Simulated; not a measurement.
# A convergence test on FeS2 (Pa-3): k mesh of the density

Aim: see how gap, energy and time of FeS2 (Pa-3) follow the k mesh of the density.

Main program and level: unnamed code; DFT, PBE, plane waves, PAW.

Report form: the programs' logs are mostly left out.

**1. Starting point**

Symmetry: Pa-3, No. 205, cubic system. The conventional cell has a = 5.418 Å, b = 5.418 Å, c = 5.418 Å, α = 90.00°, β = 90.00°, γ = 90.00°. Fe has 6 S at 2.26 Å nearest. Nearest to S lie 1 S at 2.16 Å and 3 Fe at 2.26 Å. Farther neighbours and most contacts between anions are not listed.

The cell and positions come from the Crystallography Open Database and are kept as given unless a step says otherwise. The default PAW set here is soft_2. Its files were made with PBE.

**2. k mesh of the density: 2×2×2**

input.yaml

```yaml
crystal:
  lattice:
    - [5.4178, 0.0, 0.0]
    - [0.0, 5.4178, 0.0]
    - [0.0, 0.0, 5.4178]
  atoms:
    - { symbol: Fe, position: [0.0, 0.0, 0.0] }
    - { symbol: Fe, position: [0.5, 0.0, 0.5] }
    - { symbol: Fe, position: [0.5, 0.5, 0.0] }
    - { symbol: Fe, position: [0.0, 0.5, 0.5] }
    - { symbol: S, position: [0.38482, 0.38482, 0.38482] }
    - { symbol: S, position: [0.11518, 0.61518, 0.88482] }
    - { symbol: S, position: [0.88482, 0.11518, 0.61518] }
    - { symbol: S, position: [0.61518, 0.88482, 0.11518] }
    - { symbol: S, position: [0.61518, 0.61518, 0.61518] }
    - { symbol: S, position: [0.88482, 0.38482, 0.11518] }
    - { symbol: S, position: [0.11518, 0.88482, 0.38482] }
    - { symbol: S, position: [0.38482, 0.11518, 0.88482] }
kpoints:
  mp_grid: { grid: [2, 2, 2] }
  band_path:
    path:
      - [0.0, 0.0, 0.0]
      - [0.0, 0.5, 0.0]
      - [0.5, 0.5, 0.0]
      - [0.5, 0.5, 0.5]
      - [0.5, 0.0, 0.0]
      - [0.0, 0.45, 0.0]
    npoints: 1
hamiltonian:
  xc: pbe
scf:
  occupations: { method: fixed }
  n_extra_bands: 8
output:
  eigenvalues: true
```

On the command line:

```sh
dft run input.yaml --threads 3 --pin off --max-ram 92160MiB --backend cuda --events-out ev --progress --plain --runs-dir out --devices 1 --max-vram 13GiB
```

Wall time 9.1 s (1 × NVIDIA H100 80GB HBM3 (shared by 6 runs) with 3 threads of AMD EPYC 7R13 (Zen 3), shared host); peak memory 0.9 GiB.

Numbers from this step:

* gap: 0.5946 eV
* valence top at: k = (0.000, 0.450, 0.000)
* conduction bottom at: Γ
* least direct gap: 0.6364 eV

The gap is indirect, with the least direct gap 0.04 eV higher.

**3. k mesh of the density: 4×4×4 (the default)**

input.yaml, the sections that differ from step 2:

```yaml
kpoints:
  mp_grid: { grid: [4, 4, 4] }
  band_path:
    path:
      - [[0.0, 0.0, 0.0], [0.0, 0.5, 0.0], [0.5, 0.5, 0.0], [0.0, 0.0, 0.0], [0.5, 0.5, 0.5], [0.0, 0.5, 0.0]]
      - [[0.5, 0.5, 0.5], [0.5, 0.5, 0.0], [0.5, 0.0, 0.0]]
    npoints: 10
scf:
  occupations: { method: fermi_dirac, width: 0.02 }
  n_extra_bands: 8
output:
  eigenvalues: true
  write_density: true
  write_potential: true
  elf: true
  volumetric_format: npy
# crystal, hamiltonian: as in step 2
```

Wall time 5.7 s (1 × NVIDIA H100 80GB HBM3 (shared by 6 runs) with 3 threads); peak memory 0.91 GiB.

Numbers from this step:

| Property | Result |
| --- | --- |
| gap | 0.5933 eV |
| valence top at | k = (0.000, 0.450, 0.000) |
| conduction bottom at | Γ |
| least direct gap | 0.6353 eV |

The gap is 0.593 eV, −0.001 eV from the run before at this level.

**4. k mesh of the density: 6×6×6**

input.yaml, the sections that differ from step 3:

```yaml
kpoints:
  mp_grid: { grid: [6, 6, 6] }
  band_path:
    path:
      - [0.0, 0.0, 0.0]
      - [0.0, 0.5, 0.0]
      - [0.5, 0.5, 0.0]
      - [0.5, 0.5, 0.5]
      - [0.5, 0.0, 0.0]
      - [0.0, 0.45, 0.0]
    npoints: 1
scf:
  occupations: { method: fixed }
  n_extra_bands: 8
# crystal, hamiltonian, output: as in step 3
```

It took 15 s on 1 × NVIDIA H100 80GB HBM3 (shared by 6 runs) with 3 threads; peak memory 0.95 GiB.

Numbers from this step:

| Quantity | Value |
| --- | --- |
| gap | 0.5936 eV |
| valence top at | k = (0.000, 0.450, 0.000) |
| conduction bottom at | Γ |
| least direct gap | 0.6355 eV |

The gap is 0.594 eV, as in the run before at this level.

**5. The series**

Differences are against the last row; a negative gap means that bands overlap, and a run with a band path holds that path's time. Times are wall times on 1 × NVIDIA H100 80GB HBM3 (shared by 6 runs) with 3 threads of AMD EPYC 7R13 (Zen 3), shared host, good to a factor of about two.

```
k mesh of the density  gap (eV)  direct gap (eV)  gap error (eV)  energy error (meV/atom)  irreducible k   time
                2×2×2     0.595            0.636          +0.001                     +6.7              4  9.1 s
                4×4×4     0.593            0.635         −0.0003                     +0.1             11  5.7 s
                6×6×6     0.594            0.636          +0.000                     +0.0             24   15 s
```

**6. Results**

| Item | Value |
| --- | --- |
| 2×2×2 | 0.595 eV |
| 4×4×4 | 0.593 eV |
| 6×6×6 | 0.594 eV |

The gap holds to 0.02 eV from 2×2×2 on, the cheapest setting tried. At 2×2×2 the gap is off by +0.001 eV and the energy by +7 meV/atom. The gap is read over the mesh and added points near the edges, so meshes differ mainly through the density and, for a hybrid, the exchange operator. The runs have no spin polarisation. For a closed low-spin shell that is the natural state; where a d or f shell is open it is a constraint, and the gap is then not the crystal's own.

[Paths, hosts, dates, memory and timing lines, banners, echoed tables and standing remarks are left out of the program output.]

[Logs are printed without paths, hosts, clocks, repeated set-up lines and the standing remarks that a program may print on its own settings, such as how far it seeks lower states.]

[Runs of the session that timed out or met a known fault of the program may be left out.]

[Cells called generated may have been cut or substituted from an entry of the Crystallography Open Database or the Materials Project.]

[Hosts, paths, dates, database ids (printed as entryN), source tags and the programs' standing remarks are cut or masked in the printed files.]
